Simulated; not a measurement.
**Li6MgBr8 (Fm-3m): Li_i (6-fold void), q = 0**

One charge state (0) of a self-interstitial in Li6MgBr8 (Fm-3m), run in a cell of 60 host atoms with 1 Li put in.

Method: plane-wave PAW DFT, PBEsol; relaxation and single points of a defect supercell.

### 1. The structure

The cell holds 61 atoms: 25 Li, 4 Mg and 32 Br. Its edges and angles: a = 10.847 Å, b = 10.847 Å, c = 10.847 Å, α = 90.0°, β = 90.0°, γ = 90.0°. It derives from Li6MgBr8 (space group Fm-3m). Nearest the centre at fractional (0.500, 0.500, 0.500): Li61 at 0.00 Å, Br60 at 2.77 Å, Br44 at 2.77 Å, Br52 at 2.77 Å, Br39 at 2.77 Å, Br46 at 2.77 Å, Br56 at 2.77 Å, Li16 at 3.84 Å.

Known beforehand: the electronic dielectric constant, 3.52, and the static one, 11.03, from a response run on this crystal (DFPT, PBEsol) at that run's own cell.

The cell's shortest repeat is 10.8 Å.

Spin is on, and the cell's moment is fixed at 1 μB.

### 2. Relaxation, PBEsol

Each atom starts 0.05 Å or so off its site in a random direction: a symmetric start keeps its symmetry, and would miss off-centre moves and Jahn–Teller distortions. Forces are taken at one point at (¼, ¼, ¼). The electron count is odd, so at least one spin is unpaired; this run locks the moment at 1 μB.

The input, q0_M1.relax/input.yaml:

```yaml
crystal:
  lattice:
    - [10.84714592, 0.0, 0.0]
    - [0.0, 10.84714592, 0.0]
    - [0.0, 0.0, 10.84714592]
  atoms:
    - { symbol: Li, position: [0.25, 0.0, 0.25] }
    - { symbol: Li, position: [0.25, 0.5, 0.75] }
    - { symbol: Li, position: [0.75, 0.0, 0.75] }
    - { symbol: Li, position: [0.75, 0.5, 0.25] }
    - { symbol: Li, position: [0.0, 0.25, 0.25] }
    - { symbol: Li, position: [0.0, 0.75, 0.75] }
    - { symbol: Li, position: [0.5, 0.25, 0.75] }
    - { symbol: Li, position: [0.5, 0.75, 0.25] }
    - { symbol: Li, position: [0.0, 0.25, 0.75] }
    - { symbol: Li, position: [0.0, 0.75, 0.25] }
    - { symbol: Li, position: [0.5, 0.25, 0.25] }
    - { symbol: Li, position: [0.5, 0.75, 0.75] }
    - { symbol: Li, position: [0.25, 0.0, 0.75] }
    - { symbol: Li, position: [0.25, 0.5, 0.25] }
    - { symbol: Li, position: [0.75, 0.0, 0.25] }
    - { symbol: Li, position: [0.75, 0.5, 0.75] }
    - { symbol: Li, position: [0.25, 0.25, 0.0] }
    - { symbol: Li, position: [0.25, 0.75, 0.5] }
    - { symbol: Li, position: [0.75, 0.25, 0.5] }
    - { symbol: Li, position: [0.75, 0.75, 0.0] }
    - { symbol: Li, position: [0.25, 0.25, 0.5] }
    - { symbol: Li, position: [0.25, 0.75, 0.0] }
    - { symbol: Li, position: [0.75, 0.25, 0.0] }
    - { symbol: Li, position: [0.75, 0.75, 0.5] }
    - { symbol: Mg, position: [0.0, 0.0, 0.0] }
    - { symbol: Mg, position: [0.0, 0.5, 0.5] }
    - { symbol: Mg, position: [0.5, 0.0, 0.5] }
    - { symbol: Mg, position: [0.5, 0.5, 0.0] }
    - { symbol: Br, position: [0.25, 0.25, 0.25] }
    - { symbol: Br, position: [0.25, 0.75, 0.75] }
    - { symbol: Br, position: [0.75, 0.25, 0.75] }
    - { symbol: Br, position: [0.75, 0.75, 0.25] }
    - { symbol: Br, position: [0.25, 0.25, 0.75] }
    - { symbol: Br, position: [0.25, 0.75, 0.25] }
    - { symbol: Br, position: [0.75, 0.25, 0.25] }
    - { symbol: Br, position: [0.75, 0.75, 0.75] }
    - { symbol: Br, position: [0.0, 0.24494824, 0.0] }
    - { symbol: Br, position: [0.0, 0.74494824, 0.5] }
    - { symbol: Br, position: [0.5, 0.24494824, 0.5] }
    - { symbol: Br, position: [0.5, 0.74494824, 0.0] }
    - { symbol: Br, position: [0.25505176, 0.0, 0.5] }
    - { symbol: Br, position: [0.25505176, 0.5, 0.0] }
    - { symbol: Br, position: [0.75505176, 0.0, 0.0] }
    - { symbol: Br, position: [0.75505176, 0.5, 0.5] }
    - { symbol: Br, position: [0.24494824, 0.0, 0.0] }
    - { symbol: Br, position: [0.24494824, 0.5, 0.5] }
    - { symbol: Br, position: [0.74494824, 0.0, 0.5] }
    - { symbol: Br, position: [0.74494824, 0.5, 0.0] }
    - { symbol: Br, position: [0.0, 0.0, 0.75505176] }
    - { symbol: Br, position: [0.0, 0.5, 0.25505176] }
    - { symbol: Br, position: [0.5, 0.0, 0.25505176] }
    - { symbol: Br, position: [0.5, 0.5, 0.75505176] }
    - { symbol: Br, position: [0.0, 0.0, 0.24494824] }
    - { symbol: Br, position: [0.0, 0.5, 0.74494824] }
    - { symbol: Br, position: [0.5, 0.0, 0.74494824] }
    - { symbol: Br, position: [0.5, 0.5, 0.24494824] }
    - { symbol: Br, position: [0.0, 0.25505176, 0.5] }
    - { symbol: Br, position: [0.0, 0.75505176, 0.0] }
    - { symbol: Br, position: [0.5, 0.25505176, 0.0] }
    - { symbol: Br, position: [0.5, 0.75505176, 0.5] }
  supercell: [1, 1, 1]
  defects: [{ interstitial: { symbol: Li, position: [0.5, 0.5, 0.5] } }]
basis:
  ecutwfc: 420
  xc_grid: 2
hamiltonian:
  xc: pbesol
kpoints:
  mp_grid: { grid: [1, 1, 1], shift: [0.25, 0.25, 0.25] }
magnetization:
  spin_polarized: true
  initial_magnetization: 1
  spin_locking: { lock_magnetization: hard }
scf:
  occupations: { method: fixed }
  max_iter: 100
output:
  forces: true
  charged_corrections: { epsilon: 3.52, static_epsilon: 11.03 }
relax:
  f_tol: 0.02
  max_steps: 80
  random_displacement: { amplitude: 0.05, seed: 7704 }
checkpoint:
  write: "../q0_M1.relax.run"
  compress: false
  write_wavefunctions: true
  write_every: 100000
```

Command:

```sh
> dft run input.yaml --threads 4 --pin off --max-ram 7536MiB --backend cpu --events-out ev --progress --plain --runs-dir out
```

Numbers of over 12 decimals in the logs are rounded to 6 here.

The program printed:

```text
[... repeated set-up lines and file paths are left out, and long positions are rounded to six places ...]
Engine: dft, x86_64-unknown-linux-gnu
Pseudopotentials: kind: paw
Pseudopotential: Li, paw, valence charge 3, recommended cutoff 420 eV (normal), Li.paw
Pseudopotential: Mg, paw, valence charge 10, recommended cutoff 420 eV (normal), Mg.paw
Pseudopotential: Br, paw, valence charge 7, recommended cutoff 420 eV (normal), Br.paw
Functional definition: PBEsol
  exchange = pbesol_x
  correlation = pbesol_c
Crystal: 61 atoms, lattice volume = 1276.281 Å³
Basis set: ecut = 420 eV, 24885 PW (Γ), exchange–correlation on 150×150×150 points (8 copies of the dense FFT grid, shifted against one another)
Bands: 231, of which v1, the nominal top of the filled ones, is band 170 counted from 1 (169 counted from 0)
Symmetry: 1 space group operations
k-points: 1
Non-local potential: Li, projectors of the file, l = 0: 3, l = 1: 2, l = 2: 1
Non-local potential: Mg, projectors of the file, l = 0: 3, l = 1: 2, l = 2: 1
Non-local potential: Br, projectors of the file, l = 0: 2, l = 1: 2, l = 2: 2
PAW form: soft (Blöchl's): semilocal exchange-correlation on the pseudo side does not see the compensation charge
PAW frozen core: Mg, regenerated for the run's functional, and the local potential with it (the file was generated under x = pbe(κ = 0.804, μ = 0.219515), c = pbe(β = 0.066725))
PAW frozen core: Br, regenerated for the run's functional, and the local potential with it (the file was generated under x = pbe(κ = 0.804, μ = 0.219515), c = pbe(β = 0.066725))
PAW one-centre angular grid: Li, 110 points (default); XC on 64 Gauss nodes
PAW one-centre angular grid: Mg, 110 points (default); XC on 64 Gauss nodes
PAW one-centre angular grid: Br, 110 points (default); XC on 64 Gauss nodes
Initial density: superposition of atomic densities (chi_scale 0.1, normalization cell, long waves kept (reshape's long-wave potential 0.17 eV rms))
Starting moments: Σ|m| = 1 μB on 61 of 61 sites
Initial wavefunctions: pseudopotential atomic-orbital guess
Functional: x = pbesol(κ = 0.804, μ = 0.123457), c = pbesol(β = 0.046)
SCF iter   1: F=—  HF=-100388.647740 eV  |F-HF|=—  |Δ(HF+E_count)|=         —  Δρ=1.81e-2 (↑1.69e-2 ↓1.81e-2)  dr2=2.08e1  dr2_m=2.21e-2  M=1.000 μB ∫|m|=1.005 μB  β_m=0.30  ethr=3.10e-3  ⟨swp⟩=6.0  Hψ=1390  notcnv=0  defer=112
preconditioner: auto → Resta (q_TF=auto, 2.187 Å⁻¹)  ε∞=3.6  [insulator: Δε(μ)=0.658 eV  Ē_g=8.883 eV  n_scr=250 (ndim 8)  ℏωp=14.4 eV  f_vac=0.002  ε∞_Penn≈3.6]
spin=Collinear: Resta preconditioning applied to the charge; magnetization (m = ρ↑ − ρ↓) channel mixes plain (no charge-response kernel on spin).
SCF iter   2: F=—  HF=-100384.453736 eV  |F-HF|=—  |Δ(HF+E_count)|=    4.19e0  Δρ=1.22e-2 (↑1.12e-2 ↓1.22e-2)  dr2=8.95e0  dr2_m=1.08e-2  M=1.000 μB ∫|m|=1.006 μB  β_m=0.58  ethr=3.10e-3  ⟨swp⟩=3.0  Hψ=800  notcnv=0  defer=112
SCF iter   3: F=—  HF=-100381.606773 eV  |F-HF|=—  |Δ(HF+E_count)|=    2.85e0  Δρ=2.20e-3 (↑1.98e-3 ↓2.20e-3)  dr2=2.92e-1  dr2_m=2.90e-4  M=1.000 μB ∫|m|=1.032 μB  β_m=0.79  ethr=2.64e-3  ⟨swp⟩=3.5  Hψ=899  notcnv=0  defer=117
SCF iter   4: F=—  HF=-100381.552598 eV  |F-HF|=—  |Δ(HF+E_count)|=   5.42e-2  Δρ=3.55e-4 (↑3.55e-4 ↓3.48e-4)  dr2=9.17e-3  dr2_m=2.55e-5  M=1.000 μB ∫|m|=1.045 μB  β_m=0.81  ethr=8.62e-5  ⟨swp⟩=3.5  Hψ=766  notcnv=0  defer=119
SCF iter   5: F=—  HF=-100381.553072 eV  |F-HF|=—  |Δ(HF+E_count)|=   4.74e-4  Δρ=1.20e-4 (↑1.20e-4 ↓1.20e-4)  dr2=1.27e-3  dr2_m=2.85e-6  M=1.000 μB ∫|m|=1.048 μB  β_m=0.90  ethr=2.70e-6  ⟨swp⟩=2.5  Hψ=730  notcnv=0  defer=119
SCF iter   6: F=—  HF=-100381.553891 eV  |F-HF|=—  |Δ(HF+E_count)|=   8.19e-4  Δρ=2.96e-5 (↑2.96e-5 ↓2.82e-5)  dr2=1.06e-4  dr2_m=1.93e-7  M=1.000 μB ∫|m|=1.049 μB  β_m=0.95  ethr=3.74e-7  ⟨swp⟩=2.5  Hψ=685  notcnv=0  defer=119
SCF iter   7: F=—  HF=-100381.553968 eV  |F-HF|=—  |Δ(HF+E_count)|=   7.72e-5  Δρ=1.01e-5 (↑1.01e-5 ↓8.99e-6)  dr2=1.26e-5  dr2_m=3.90e-8  M=1.000 μB ∫|m|=1.049 μB  β_m=0.98  ethr=3.12e-8  ⟨swp⟩=2.5  Hψ=688  notcnv=0  defer=119
SCF iter   8: F=-100381.553977 eV  HF=-100381.553976 eV  |F-HF|=9.31e-7  |Δ(HF+E_count)|=   8.19e-6  Δρ=3.42e-6 (↑3.42e-6 ↓3.03e-6)  dr2=1.16e-6  dr2_m=4.20e-9  M=1.000 μB ∫|m|=1.049 μB  ethr=2.95e-9  ⟨swp⟩=4.5  Hψ=1215  notcnv=0
SCF 1 converged in 8 iterations: F = -100381.553977 eV  dr2 = 1.16e-6
  greatest PAW one-centre occupation: 1.000 electrons in one spin orbital (limit 2), on the Mg atom at site 25 (counted from 0), in its partial waves of l = 0
relax step   1: F+E_penalty+E_count = -100381.55397712 eV  Δ(F+E_penalty+E_count) = +0.000e0 eV  max|allowed force component| = 6.064e-1 eV/Å  Δτ_max = 0.0000 Å  (8 SCF iters, dr2 threshold 1.00e-5 eV, accepted)
[... the SCF cycles and remarks between the steps are left out from here to the last step ...]
relax step   2: F+E_penalty+E_count = -100381.77163572 eV  Δ(F+E_penalty+E_count) = -2.177e-1 eV  max|allowed force component| = 3.658e-1 eV/Å  Δτ_max = 0.1937 Å  (5 SCF iters, dr2 threshold 2.30e-5 eV, accepted)
relax step   3: F+E_penalty+E_count = -100381.98310964 eV  Δ(F+E_penalty+E_count) = -2.115e-1 eV  max|allowed force component| = 4.154e-2 eV/Å  Δτ_max = 0.1399 Å  (5 SCF iters, dr2 threshold 8.36e-6 eV, accepted)
SCF iter   1: F=—  HF=-100381.990471 eV  |F-HF|=—  |Δ(HF+E_count)|=         —  Δρ=5.92e-4 (↑5.38e-4 ↓5.92e-4)  dr2=1.20e-2  dr2_m=3.97e-5  M=1.000 μB ∫|m|=1.051 μB  β_m=0.30  ethr=1.69e-5  ⟨swp⟩=7.0  Hψ=884  notcnv=0  defer=119
SCF iter   2: F=—  HF=-100381.989188 eV  |F-HF|=—  |Δ(HF+E_count)|=   1.28e-3  Δρ=4.18e-4 (↑3.78e-4 ↓4.18e-4)  dr2=5.75e-3  dr2_m=1.85e-5  M=1.000 μB ∫|m|=1.051 μB  β_m=0.64  ethr=3.54e-6  ⟨swp⟩=2.0  Hψ=619  notcnv=0  defer=119
SCF iter   3: F=—  HF=-100381.988298 eV  |F-HF|=—  |Δ(HF+E_count)|=   8.90e-4  Δρ=3.50e-5 (↑3.09e-5 ↓3.50e-5)  dr2=5.48e-5  dr2_m=3.87e-7  M=1.000 μB ∫|m|=1.051 μB  β_m=0.76  ethr=1.70e-6  ⟨swp⟩=3.0  Hψ=693  notcnv=0  defer=119
SCF iter   4: F=—  HF=-100381.986900 eV  |F-HF|=—  |Δ(HF+E_count)|=   1.40e-3  Δρ=9.42e-6 (↑9.42e-6 ↓9.33e-6)  dr2=4.58e-6  dr2_m=2.34e-8  M=1.000 μB ∫|m|=1.051 μB  β_m=0.88  ethr=1.62e-8  ⟨swp⟩=2.5  Hψ=645  notcnv=0  defer=117
SCF iter   5: F=—  HF=-100381.986901 eV  |F-HF|=—  |Δ(HF+E_count)|=   1.58e-6  Δρ=1.80e-6 (↑1.78e-6 ↓1.80e-6)  dr2=2.09e-7  dr2_m=1.81e-9  M=1.000 μB ∫|m|=1.051 μB  β_m=0.91  ethr=1.35e-9  ⟨swp⟩=2.0  Hψ=631  notcnv=0  defer=117
SCF iter   6: F=-100381.986901 eV  HF=-100381.986901 eV  |F-HF|=1.35e-9  |Δ(HF+E_count)|=   9.75e-8  Δρ=5.14e-7 (↑5.14e-7 ↓5.01e-7)  dr2=2.13e-8  dr2_m=1.48e-10  M=1.000 μB ∫|m|=1.051 μB  ethr=2.95e-11  ⟨swp⟩=4.5  Hψ=1284  notcnv=0
SCF 4 converged in 6 iterations: F = -100381.986901 eV  dr2 = 2.13e-8
relax step   4: F+E_penalty+E_count = -100381.98690149 eV  Δ(F+E_penalty+E_count) = -3.792e-3 eV  max|allowed force component| = 1.321e-2 eV/Å  Δτ_max = 0.0318 Å  (6 SCF iters, accepted)
NSCF: frozen V_eff on 1 k-points
the band table was solved once a step of the walk had ended and its energy, with any forces and stress, was formed, with the checks that follow a solve (2654 applications of the Hamiltonian). They found nothing against the state; [...]
SCF converged after 6 iterations
Stability checked in part: among states of this total moment the steps that led to this state did not find it unstable. No probe was made; neither looks for a lower state of another moment (fixed_total_moment; see scf.lower_state_search)
Magnetization: 1.0000 μB (170.0000 up, 169.0000 down)
Absolute magnetization: 1.0543 μB (∫|ρ↑−ρ↓|, with the PAW one-centre terms)
Spin contamination: 0.0009 ħ² per cell (⟨S²⟩ above its minimum at these occupations)
Per-site moments (μB) at R_I (Å): [(0.000394129, 1.117464), (0.000589534, 1.100767), (0.000397369, 1.116978), [... 58 left out ...]
Free energy (F): -100381.986901 eV
Harris-Foulkes:  -100381.986901 eV  (|F-HF|=1.35e-9)
Internal energy: -100381.986901 eV  (E = F + TS)
E sigma→0 (E₀):  -100381.986901 eV
Fermi energy:    7.377936 (↑ 7.377936, ↓ 2.413841) eV
--- Per-component energies (eV) ---
  E_band       = -4024.903822
  E_kinetic    = 5141.140980
  E_local      = -16876.903612  (includes V_loc(G=0)·N_el)
  E_nonlocal   = 1820.103160
  E_hartree    = 5258.408800
  E_xc         = -8773.621209
  E_vxc        = -3847.896140  (∫ρ·V_xc dr)
  E_paw        = -72108.369493  (= ΣΔE_a)
  E_vpaw       = -778.165322  (= ΣTr[D̂ρ^β])
  E_aug_tail   = 0.000353  (compensation charges beyond the density's cutoff)
  E_ewald      = -14845.933981
  E_core_change = 3.188100  (= ΣΔE_core)
  E_smearing   = -0.000000  (= −TS)
  E_closure    = -0.000000  (closes the sum)
  Σ components = -100381.986901   (vs F -100381.986901, Δ=0.00e0)
--- Forces (eV/Å), atoms counted from 1 ---
  atom   1  Li    -0.00051338     0.00195098    -0.00016358
  atom   2  Li    -0.00124069     0.00031201     0.00073466
  [... 1 atom left out ...]
  atom   4  Li     0.00128830    -0.00219309    -0.00044835
  [... 16 atoms left out ...]
  atom  21  Li     0.00116798     0.00010125     0.00164487
  [... 17 atoms left out ...]
  atom  39  Br     0.00822821     0.00284071    -0.00272582
  [... 4 atoms left out ...]
  atom  44  Br     0.00692341    -0.00576728    -0.00645382
  [... 1 atom left out ...]
  atom  46  Br    -0.00541602     0.00299502     0.00513222
  [... 5 atoms left out ...]
  atom  52  Br    -0.00398910    -0.00051122     0.00118158
  [... 3 atoms left out ...]
  atom  56  Br     0.00172882     0.00273196    -0.00100503
  [... 3 atoms left out ...]
  atom  60  Br    -0.01044755    -0.00059422     0.00246704
  atom  61  Li     0.00000444    -0.00241424     0.00037555
  max |Σ_I F_I| component: 2.85e-5 eV/Å
--- Band table (eV) ---
  k-point 0 ↑: bands = ["-71.1179", "-71.1140", "-71.0928", "-71.0833", [... 223 left out ...] "11.1121", "11.1862", "11.2039", "11.2052"]
  k-point 0 ↓: bands = ["-71.0931", "-71.0887", "-71.0751", "-71.0649", [... 223 left out ...] "11.1429", "11.2145", "11.2391", "11.2412"]
--- Relaxed structure (4 steps of the walk, 4 accepted, 0 SCFs on fresh bases) ---
  F+E_penalty+E_count = -100381.98690149 eV   max|allowed force component| = 1.321e-2 eV/Å
  atoms:
    - { symbol: Li, position: [0.249628, -0.000141, 0.249065] }
    - { symbol: Li, position: [0.245153, 0.499732, 0.755115] }
    [... 1 atom left out ...]
    - { symbol: Li, position: [0.755698, 0.500001, 0.244598] }
    [... 16 atoms left out ...]
    - { symbol: Li, position: [0.246012, 0.245449, 0.499680] }
    [... 17 atoms left out ...]
    - { symbol: Br, position: [0.499299, 0.251428, 0.499364] }
    [... 4 atoms left out ...]
    - { symbol: Br, position: [0.748007, 0.500903, 0.501130] }
    [... 1 atom left out ...]
    - { symbol: Br, position: [0.252644, 0.498766, 0.498788] }
    [... 5 atoms left out ...]
    - { symbol: Br, position: [0.501394, 0.500527, 0.747958] }
    [... 3 atoms left out ...]
    - { symbol: Br, position: [0.499559, 0.498972, 0.251488] }
    [... 3 atoms left out ...]
    - { symbol: Br, position: [0.501643, 0.748248, 0.500546] }
    - { symbol: Li, position: [0.500224, 0.500085, 0.499560] }
```

It took 65 s on 4 threads of Intel Xeon 6975P-C (Granite Rapids), shared host; peak memory 3.1 GiB; 4.1 min of CPU time.

Relaxation path:

| step | energy less that of the first step (eV) | largest force component (eV/Å) |
| --- | --- | --- |
| 1 | 0.0000 | 0.6064 |
| 2 | -0.2177 | 0.3658 |
| 3 | -0.4291 | 0.0415 |
| 4 | -0.4329 | 0.0132 |

The atoms that moved most (Å, from the sites as typed, ahead of the random displacement, the mean shift of all atoms taken out):

```csv
atom,dx,dy,dz,length
Li19,0.063,-0.054,-0.002,0.083
Br44,-0.081,0.012,0.013,0.083
Li18,-0.062,0.053,0.000,0.081
Li4,0.057,0.002,-0.058,0.081
Li7,0.000,-0.056,0.058,0.081
Br46,0.079,-0.011,-0.012,0.081
Li2,-0.057,-0.001,0.056,0.080
Li8,0.000,0.058,-0.054,0.079
```

The largest force component ends at 0.0132 eV/Å, within the tolerance of 0.02 eV/Å. The energy fell by 0.43 eV, counted from the randomly displaced start.

Neighbours of Li61 at the end:

| atom | distance (Å) |
| --- | --- |
| Br46 | 2.686 |
| Br44 | 2.688 |
| Br56 | 2.691 |
| Br60 | 2.692 |
| Br52 | 2.694 |
| Br39 | 2.697 |
| Li14 | 3.898 |
| Li11 | 3.901 |
| Li21 | 3.903 |
| Li24 | 3.903 |
| Li12 | 3.904 |
| Li8 | 3.909 |
| Li16 | 3.909 |
| Li18 | 3.912 |
| Li4 | 3.915 |
| Li2 | 3.917 |

(Part 1 of 3 ends here.)

[Logs are printed without paths, hosts, clocks, repeated set-up lines and the standing remarks that a program may print on its own settings, such as how far it seeks lower states.]

[Hosts, paths, dates, database ids (printed as entryN), source tags and the programs' standing remarks are cut or masked in the printed files.]

[A defect's name tells the site on which it was built; relaxed atoms can leave that site.]

[For some hosts the program warned that the k-mesh of the response run may be too coarse for force constants and the static dielectric constant; such warnings are not shown here.]
